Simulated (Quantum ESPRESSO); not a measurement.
# Bands by layer and vacuum level of the (001) face of SrAlSi (slab Sr3Al4Si4), part 3 of 6

How far below the vacuum do the levels of the (001) face of SrAlSi (slab Sr3Al4Si4) lie, and where along the normal do they sit?

Quantum ESPRESSO 7.5; DFT, PBEsol, plane waves, ultrasoft GBRV pseudopotentials, scalar-relativistic.

So far. Step 2 (The crystal that the slab is cut from): The run ends at a pressure of -1.45 GPa.

## 4. Self-consistent run

The self-consistent run comes first.

scf.in reads:

```
&control
  calculation = 'scf'
  prefix = 'pes'
  outdir = './tmp'
  pseudo_dir = './pp'
  tprnfor = .true.
/
&system
  ibrav = 0
  nat = 11
  ntyp = 3
  ecutwfc = 40.0
  ecutrho = 200.0
  occupations = 'smearing'
  nbnd = 39
  smearing = 'fd'
  degauss = 0.00367
/
&electrons
  conv_thr = 1.1e-08
  mixing_beta = 0.3
  electron_maxstep = 120
  mixing_mode = 'local-TF'
/
ATOMIC_SPECIES
Al 26.9815 al_pbesol_v1.uspp.F.UPF
Si 28.0850 si_pbesol_v1.uspp.F.UPF
Sr 87.6200 sr_pbesol_v1.uspp.F.UPF
CELL_PARAMETERS angstrom
 4.249780360 0.000000000 0.000000000
 -2.124890180 3.680416030 0.000000000
 0.000000000 0.000000000 28.338487360
ATOMIC_POSITIONS crystal
Al 0.333333330 0.666666670 0.757076330
Si 0.666666670 0.333333330 0.746528960
Sr 0.000000000 0.000000000 0.670403460
Al 0.333333330 0.666666670 0.584328710
Si 0.666666670 0.333333330 0.584328710
Sr 0.000000000 0.000000000 0.500000000
Al 0.333333330 0.666666670 0.415671290
Si 0.666666670 0.333333330 0.415671290
Sr 0.000000000 0.000000000 0.329596540
Al 0.333333330 0.666666670 0.242923670
Si 0.666666670 0.333333330 0.253471040
K_POINTS automatic
12 12 1 0 0 0
```

Started as:

```
> OMP_NUM_THREADS=1 mpirun -n 8 pw.x -nk 8 -in scf.in > scf.out
```

The program printed:

```text
[banner, memory and clock lines left out]
Program PWSCF v.7.5 starts

          URL

     Message from routine setup:
     using ibrav=0 with symmetry is DISCOURAGED, use correct ibrav instead

     G-vector sticks info

     bravais-lattice index     =            0
     lattice parameter (alat)  =       8.0309  a.u.
     unit-cell volume          =    2991.1395 (a.u.)^3
     number of atoms/cell      =           11
     number of atomic types    =            3
     number of electrons       =        58.00
     number of Kohn-Sham states=           39
     kinetic-energy cutoff     =      40.0000  Ry
     charge density cutoff     =     200.0000  Ry
     scf convergence threshold =      1.1E-08
     mixing beta               =       0.3000
     number of iterations used =            8  local-TF  mixing
     Exchange-correlation= SLA  PW   PSX  PSC
                           (   1   4  10   8   0   0   0)

     celldm(1)=   8.030921  celldm(2)=   0.000000  celldm(3)=   0.000000
     celldm(4)=   0.000000  celldm(5)=   0.000000  celldm(6)=   0.000000

     crystal axes: (cart. coord. in units of alat)
               a(1) = (   1.000000   0.000000   0.000000 )
               a(2) = (  -0.500000   0.866025   0.000000 )
               a(3) = (   0.000000   0.000000   6.668224 )

     reciprocal axes: (cart. coord. in units 2 pi/alat)
               b(1) = (  1.000000  0.577351 -0.000000 )
               b(2) = (  0.000000  1.154701  0.000000 )
               b(3) = (  0.000000 -0.000000  0.149965 )

     PseudoPot. # 1 for Al read from file:
     ./pp/al_pbesol_v1.uspp.F.UPF
     Pseudo is Ultrasoft + core correction, Zval =  3.0
     Generated by new atomic code, or converted to UPF format
     Using radial grid of  893 points,  3 beta functions with:
                l(1) =   0
                l(2) =   1
                l(3) =   2
     Q(r) pseudized with  8 coefficients,  rinner =    0.900   0.900   0.900
                                                       0.900   0.900

     PseudoPot. # 2 for Si read from file:
     ./pp/si_pbesol_v1.uspp.F.UPF
     Pseudo is Ultrasoft + core correction, Zval =  4.0
     Generated by new atomic code, or converted to UPF format
     Using radial grid of  899 points,  6 beta functions with:
                l(1) =   0
                l(2) =   0
                l(3) =   1
                l(4) =   1
                l(5) =   2
                l(6) =   2
     Q(r) pseudized with  8 coefficients,  rinner =    0.900   0.900   0.900
                                                       0.900   0.900

     PseudoPot. # 3 for Sr read from file:
     ./pp/sr_pbesol_v1.uspp.F.UPF
     Pseudo is Ultrasoft + core correction, Zval = 10.0
     Generated by new atomic code, or converted to UPF format
     Using radial grid of  883 points,  6 beta functions with:
                l(1) =   0
                l(2) =   0
                l(3) =   1
                l(4) =   1
                l(5) =   2
                l(6) =   2
     Q(r) pseudized with  6 coefficients,  rinner =    1.400   1.400   1.400
                                                       1.400   1.400

     atomic species   valence    mass     pseudopotential
     Al                3.00    26.98150     Al( 1.00)
     Si                4.00    28.08500     Si( 1.00)
     Sr               10.00    87.62000     Sr( 1.00)

     12 Sym. Ops. (no inversion) found

   Cartesian axes

     site n.     atom                  positions (alat units)
         1        Al     tau(   1) = (  -0.0000000   0.5773500   5.0483545  )
         2        Si     tau(   2) = (   0.5000000   0.2886750   4.9780223  )
         3        Sr     tau(   3) = (   0.0000000   0.0000000   4.4704004  )
         4        Al     tau(   4) = (  -0.0000000   0.5773500   3.8964347  )
         5        Si     tau(   5) = (   0.5000000   0.2886750   3.8964347  )
         6        Sr     tau(   6) = (   0.0000000   0.0000000   3.3341120  )
         7        Al     tau(   7) = (  -0.0000000   0.5773500   2.7717893  )
         8        Si     tau(   8) = (   0.5000000   0.2886750   2.7717893  )
         9        Sr     tau(   9) = (   0.0000000   0.0000000   2.1978236  )
        10        Al     tau(  10) = (  -0.0000000   0.5773500   1.6198694  )
        11        Si     tau(  11) = (   0.5000000   0.2886750   1.6902017  )

     number of k points=    19  Fermi-Dirac smearing, width (Ry)=  0.0037
                       cart. coord. in units 2pi/alat
        k(    1) = (   0.0000000   0.0000000   0.0000000), wk =   0.0138889
        k(    2) = (   0.0000000   0.0962251   0.0000000), wk =   0.0833333
        k(    3) = (   0.0000000   0.1924502   0.0000000), wk =   0.0833333
        k(    4) = (   0.0000000   0.2886753   0.0000000), wk =   0.0833333
        k(    5) = (   0.0000000   0.3849004   0.0000000), wk =   0.0833333
        k(    6) = (   0.0000000   0.4811254   0.0000000), wk =   0.0833333
        k(    7) = (   0.0000000  -0.5773505   0.0000000), wk =   0.0416667
        k(    8) = (   0.0833333   0.1443376   0.0000000), wk =   0.0833333
        k(    9) = (   0.0833333   0.2405627   0.0000000), wk =   0.1666667
        k(   10) = (   0.0833333   0.3367878   0.0000000), wk =   0.1666667
        k(   11) = (   0.0833333   0.4330129   0.0000000), wk =   0.1666667
        k(   12) = (   0.0833333   0.5292380   0.0000000), wk =   0.1666667
        k(   13) = (   0.1666667   0.2886753   0.0000000), wk =   0.0833333
        k(   14) = (   0.1666667   0.3849004   0.0000000), wk =   0.1666667
        k(   15) = (   0.1666667   0.4811254   0.0000000), wk =   0.1666667
        k(   16) = (   0.1666667   0.5773505   0.0000000), wk =   0.0833333
        k(   17) = (   0.2500000   0.4330129   0.0000000), wk =   0.0833333
        k(   18) = (   0.2500000   0.5292380   0.0000000), wk =   0.1666667
        k(   19) = (   0.3333333   0.5773505   0.0000000), wk =   0.0277778

     Dense  grid:   142585 G-vectors     FFT dimensions: (  40,  40, 243)

     Smooth grid:   102059 G-vectors     FFT dimensions: (  36,  36, 216)

     Initial potential from superposition of free atoms

     starting charge      57.8957, renormalised to      58.0000

     negative rho (up, down):  1.931E-01 0.000E+00
     Starting wfcs are   71 randomized atomic wfcs

     per-process dynamical memory:   134.1 Mb

     Self-consistent Calculation

     iteration #  1     ecut=    40.00 Ry     beta= 0.30
     Davidson diagonalization with overlap
     ethr =  1.00E-02,  avg # of iterations =  3.6

     Threshold (ethr) on eigenvalues was too large:
     Diagonalizing with lowered threshold

[...]
ethr =  1.71E-08,  avg # of iterations =  2.0

     negative rho (up, down):  1.996E-01 0.000E+00

     total energy              =    -275.22993055 Ry
     estimated scf accuracy    <       0.00000149 Ry

     iteration # 14     ecut=    40.00 Ry     beta= 0.30
     Davidson diagonalization with overlap
     ethr =  2.57E-09,  avg # of iterations =  2.3

     negative rho (up, down):  1.997E-01 0.000E+00

     total energy              =    -275.22993130 Ry
     estimated scf accuracy    <       0.00000067 Ry

     iteration # 15     ecut=    40.00 Ry     beta= 0.30
     Davidson diagonalization with overlap
     ethr =  1.15E-09,  avg # of iterations =  2.0

     negative rho (up, down):  1.997E-01 0.000E+00

     total energy              =    -275.22993124 Ry
     estimated scf accuracy    <       0.00000026 Ry

     iteration # 16     ecut=    40.00 Ry     beta= 0.30
     Davidson diagonalization with overlap
     ethr =  4.49E-10,  avg # of iterations =  2.2

     negative rho (up, down):  1.997E-01 0.000E+00

     total energy              =    -275.22993129 Ry
     estimated scf accuracy    <       0.00000005 Ry

     iteration # 17     ecut=    40.00 Ry     beta= 0.30
     Davidson diagonalization with overlap
     ethr =  8.17E-11,  avg # of iterations =  2.3

     negative rho (up, down):  1.997E-01 0.000E+00

     total energy              =    -275.22993130 Ry
     estimated scf accuracy    <       0.00000003 Ry

     iteration # 18     ecut=    40.00 Ry     beta= 0.30
     Davidson diagonalization with overlap
     ethr =  5.27E-11,  avg # of iterations =  2.1

     negative rho (up, down):  1.997E-01 0.000E+00

     End of self-consistent calculation

          k = 0.0000 0.0000 0.0000 ( 12593 PWs)   bands (ev):

   -33.0024 -32.8861 -32.8861 -15.1823 -15.0481 -15.0419 -14.9693 -14.9693
   -14.8619 -14.8619 -14.8619 -14.8619  -7.3345  -7.0680  -6.4170  -6.3965
    -1.6134  -0.8567   0.1108   0.6942   1.0383   1.0383   1.2042   1.2042
     1.8650   1.8650   1.8725   1.8725   2.6272   3.2960   3.3912   3.7154
     3.7154   3.8023   4.0517   4.1452   4.1453   4.2160   4.8118

          k = 0.0000 0.0962 0.0000 ( 12690 PWs)   bands (ev):

   -33.0016 -32.8853 -32.8853 -15.1787 -15.0447 -15.0388 -14.9829 -14.9723
   -14.8758 -14.8758 -14.8650 -14.8650  -7.2641  -7.0080  -6.3562  -6.3382
    -1.5264  -0.7839   0.1567   0.4772   0.6172   0.7050   0.9438   1.0540
     1.2922   1.3166   1.7419   1.7428   2.7375   3.4389   3.6519   3.8916
     4.0041   4.0515   4.1585   4.3444   4.5820   4.6359   4.6979

          k = 0.0000 0.1925 0.0000 ( 12720 PWs)   bands (ev):

   -32.9996 -32.8833 -32.8832 -15.1688 -15.0359 -15.0301 -15.0193 -14.9805
   -14.9134 -14.9133 -14.8733 -14.8733  -7.0573  -6.8323  -6.1766  -6.1648
    -1.2769  -0.6260  -0.5671  -0.3607   0.1575   0.2143   0.4890   0.7155
     0.7228   0.8564   1.4727   1.4730   2.7221   3.1633   3.6046   3.8362
     3.9914   4.3336   4.4552   4.6636   4.8040   4.8295   5.0781

          k = 0.0000 0.2887 0.0000 ( 12776 PWs)   bands (ev):

   -32.9968 -32.8804 -32.8804 -15.1553 -15.0701 -15.0220 -15.0181 -14.9918
   -14.9637 -14.9637 -14.8847 -14.8846  -6.7286  -6.5546  -5.8883  -5.8832
    -1.6109  -1.4845  -0.9469  -0.8039  -0.7172  -0.2038   0.3786   0.4539
     0.6993   0.9666   1.1914   1.1915   2.4469   2.8148   2.9687   3.7235
     3.9714   4.0577   4.1747   4.8101   4.8545   5.3157   5.4589

          k = 0.0000 0.3849 0.0000 ( 12800 PWs)   bands (ev):

[...]
3.7238   3.8150   4.1082   4.5796   4.6137   5.5430   5.5587

          k = 0.0000 0.4811 0.0000 ( 12806 PWs)   bands (ev):

[...]
3.3813   3.6355   3.7296   4.1245   5.2309   5.5351   6.1139

          k = 0.0000-0.5774 0.0000 ( 12802 PWs)   bands (ev):

[...]
3.1739   3.5626   3.6123   3.9584   5.5152   5.6984   5.9290

          k = 0.0833 0.1443 0.0000 ( 12692 PWs)   bands (ev):

[...]
4.0813   4.2308   4.2825   4.5627   4.6731   4.7733   4.9575

          k = 0.0833 0.2406 0.0000 ( 12752 PWs)   bands (ev):

[...]
4.0396   4.1823   4.4204   4.6608   4.8398   5.0864   5.1703

          k = 0.0833 0.3368 0.0000 ( 12778 PWs)   bands (ev):

[...]
4.2143   4.2288   4.2645   4.4467   4.6923   5.1674   5.5246

          k = 0.0833 0.4330 0.0000 ( 12794 PWs)   bands (ev):

[...]
3.8206   4.0576   4.0809   4.1463   4.8472   5.5118   5.9176

          k = 0.0833 0.5292 0.0000 ( 12784 PWs)   bands (ev):

[...]
3.4260   3.7548   3.9124   4.0189   5.4485   5.6934   5.8936

          k = 0.1667 0.2887 0.0000 ( 12782 PWs)   bands (ev):

[...]
4.0511   4.4389   4.7855   4.7872   4.8660   5.2717   5.2842

          k = 0.1667 0.3849 0.0000 ( 12801 PWs)   bands (ev):

[...]
4.0188   4.2453   4.8239   4.8490   4.9157   5.4170   5.5690

          k = 0.1667 0.4811 0.0000 ( 12799 PWs)   bands (ev):

[...]
3.8932   4.1304   4.6893   4.8708   5.1229   5.6612   5.6742

          k = 0.1667 0.5774 0.0000 ( 12800 PWs)   bands (ev):

[...]
3.8003   4.0583   4.6033   4.8496   5.4314   5.6438   5.8865

          k = 0.2500 0.4330 0.0000 ( 12796 PWs)   bands (ev):

[...]
4.1442   4.8655   5.0491   5.1886   5.4601   5.7155   5.7481

          k = 0.2500 0.5292 0.0000 ( 12789 PWs)   bands (ev):

   -32.9901 -32.8737 -32.8737 -15.1307 -15.1237 -15.0733 -15.0256 -15.0253
   -14.9918 -14.9893 -14.9672 -14.9671  -5.4683  -5.4443  -4.7210  -4.7210
    -3.4202  -3.4122  -2.6991  -2.6989  -1.5792  -1.3009  -0.5373  -0.5136
     0.6562   0.9220   1.5686   1.8391   1.8638   2.0676   3.0068   3.1698
     4.4220   4.9008   5.1043   5.1781   5.6140   5.7827   5.8756

          k = 0.3333 0.5774 0.0000 ( 12780 PWs)   bands (ev):

   -32.9897 -32.8733 -32.8733 -15.1219 -15.1064 -15.1057 -15.0028 -15.0026
   -14.9983 -14.9982 -14.9901 -14.9877  -5.3578  -5.3239  -4.6040  -4.6040
    -3.5214  -3.4730  -2.7837  -2.7837  -1.8306  -1.4847  -0.7088  -0.6778
     0.7791   1.0441   1.5446   1.8929   1.9736   2.0161   2.9469   3.0214
     4.7142   4.7671   5.2622   5.5751   5.7300   5.7610   6.1669

     the Fermi energy is     2.2668 ev

!    total energy              =    -275.22993130 Ry
     estimated scf accuracy    <          5.9E-09 Ry
     smearing contrib. (-TS)   =      -0.00201384 Ry
     internal energy E=F+TS    =    -275.22791746 Ry

     The total energy is F=E-TS. E is the sum of the following terms:
     one-electron contribution =   -1271.16507580 Ry
     hartree contribution      =     645.56919750 Ry
     xc contribution           =     -88.05721419 Ry
     ewald contribution        =     438.42517503 Ry

     convergence has been achieved in  18 iterations

     negative rho (up, down):  1.997E-01 0.000E+00

     Forces acting on atoms (cartesian axes, Ry/au):

     atom    1 type  1   force =     0.00000000    0.00000000   -0.00068466
     atom    2 type  2   force =    -0.00000000   -0.00000000   -0.00047816
     atom    3 type  3   force =     0.00000000    0.00000000   -0.00019181
     atom    4 type  1   force =     0.00000000    0.00000000   -0.00162875
     atom    5 type  2   force =    -0.00000000   -0.00000000   -0.00271950
     atom    6 type  3   force =     0.00000000    0.00000000    0.00000000
     atom    7 type  1   force =     0.00000000   -0.00000000    0.00162875
     atom    8 type  2   force =     0.00000000    0.00000000    0.00271950
     atom    9 type  3   force =     0.00000000    0.00000000    0.00019181
     atom   10 type  1   force =     0.00000000    0.00000000    0.00068466
     atom   11 type  2   force =     0.00000000   -0.00000000    0.00047816

     Total force =     0.004644     Total SCF correction =     0.000046

     XML data file, charge density, pseudopotentials, collected wavefunctions

                                        0.00s GPU  (     233 calls)
```

It took 70 s on 8 MPI ranks of Arm Neoverse V2, shared host; 9.4 min of CPU time.

## 5. Planar potential and vacuum level

pp.x writes the bare plus Hartree potential and average.x takes its planar mean, whose flat part in the vacuum is the vacuum level.

pp.in reads:

```
&inputpp
  prefix = 'pes'
  outdir = './tmp'
  filplot = 'v.dat'
  plot_num = 11
/
```

average.in reads:

```
1
v.dat
1.0
400
3
3.779
```

Started as:

```
> OMP_NUM_THREADS=1 pp.x -in pp.in > pp.out
> OMP_NUM_THREADS=1 average.x < average.in > average.out
```

The program printed:

```text
[banner, memory and clock lines left out]
Program POST-PROC v.7.5 starts

          URL

     ./tmp/pes.save/

     IMPORTANT: XC functional enforced from input :
     Exchange-correlation= PBESOL
                           (   1   4  10   8   0   0   0)
     Any further DFT definition will be discarded
     Please, verify this is what you really want

     G-vector sticks info

     negative rho (up, down):  1.997E-01 0.000E+00

     Calling punch_plot, plot_num =  11
     Writing data to file  v.dat
     Message from routine chdens:
     namelist plot not found or invalid, exiting
```

It took 2.7 s on 1 MPI rank.

Numbers from this step:

| Quantity | Value |
| --- | --- |
| work function, upper face | 4.601 eV |
| work function, lower face | 4.601 eV |

The planar mean, electrostatic potential oscillates, so the rows of the table below give means over windows of 2.41 Å about each position, cut where the curve ends. Its maxima inside the range that stand out by 2 % of the span (Å: eV): 8.2: -0.226, 10.6: 0.184, 13.0: -0.00846, 15.4: -0.00846, 17.8: 0.184, 20.1: -0.226. Its minima: 7.1: -11.5, 9.4: -14.0, 11.8: -12.8, 14.2: -14.1, 16.6: -12.8, 19.0: -14.0, 21.3: -11.5.

From the Fermi level. Planar mean, electrostatic potential against z; means over each step:

```tsv
z (Å)	planar mean, electrostatic potential (eV)
1.21	4.60
3.62	4.57
6.03	-1.56
8.44	-6.29
10.85	-5.48
13.26	-5.99
15.67	-5.74
18.08	-5.70
20.48	-5.72
22.90	2.06
25.30	4.60
27.72	4.60
```

(Part 3 of 6 ends here.)

[Logs are printed without paths, hosts, clocks, repeated set-up lines and the standing remarks that a program may print on its own settings, such as how far it seeks lower states.]

[Hosts, paths, dates, database ids (printed as entryN), source tags and the programs' standing remarks are cut or masked in the printed files.]

[Maps of the electrostatic potential energy from the unnamed code leave out the sawtooth potential of an applied field or a dipole correction, so their vacuum need not be flat; work functions include it.]
